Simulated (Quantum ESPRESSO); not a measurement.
# GaN: pressure against volume, fitted and tested on a withheld row

System: GaN, 1 Ga and 1 N in the cell, space group F-43m. From the study “GaN (F-43m): a worked LO-TO splitting”.

Method: DFT LDA, scalar-relativistic, plane waves, PseudoDojo norm-conserving pseudopotentials (Quantum ESPRESSO 7.5). Settings shared by all rows: cutoff 92 Ry, 12×12×12 k-mesh, fixed occupations, SCF threshold 1.00e-12 Ry.

Each row is one run; the cell is scaled evenly and the fractional positions agree within 0.0002.

Computed values, one withheld (times on 4 MPI ranks of Intel Xeon Platinum 8375C at 2.90GHz (Ice Lake), shared host):

| volume (Å³/atom) | pressure (GPa) | time |
| --- | --- | --- |
| 10.374 | 14.39 | 8 s |
| 10.705 | ? | 9.2 s |
| 11.036 | 0.03 | 12 s |
| 11.367 | -5.59 | 11 s |
| 11.698 | -10.37 | 9.9 s |

Choose a law, fit it, and give the withheld pressure (volume = 10.705 Å³/atom).

**Law.** The bulk modulus is B = −dP/d ln V, and it changes with volume, so the pressure is fitted as a parabola in u = ln(V/11.036). In symbols, P = c0 + c1 u + c2 u², with pressure in GPa.

**Fit.** Least squares on 4 rows gives c0 = 0.044769, c1 = -204.454 and c2 = 443.051.

| volume (Å³/atom) | u | computed | fit | computed − fit |
| --- | --- | --- | --- | --- |
| 10.374 | -0.06186 | 14.39 | 14.388 | 0.002 |
| 11.036 | 0 | 0.03 | 0.045 | -0.015 |
| 11.367 | 0.029552 | -5.59 | -5.610 | 0.020 |
| 11.698 | 0.058255 | -10.37 | -10.362 | -0.008 |

At V = 11.036, where u = 0, the slope gives B = −dP/d ln V = 204 GPa. The fit crosses zero pressure at u = 2.2e-4, V = 11.04 Å³/atom.

**Prediction.** At volume = 10.705 Å³/atom, u = -0.030452, so the law predicts 6.682 GPa. The computed value is 6.63 GPa, 0.052 below the prediction (0.8 % of it). The row lies between fitted rows, so this is an interpolation.

[Hosts, paths, dates, database ids (printed as entryN), source tags and the programs' standing remarks are cut or masked in the printed files.]
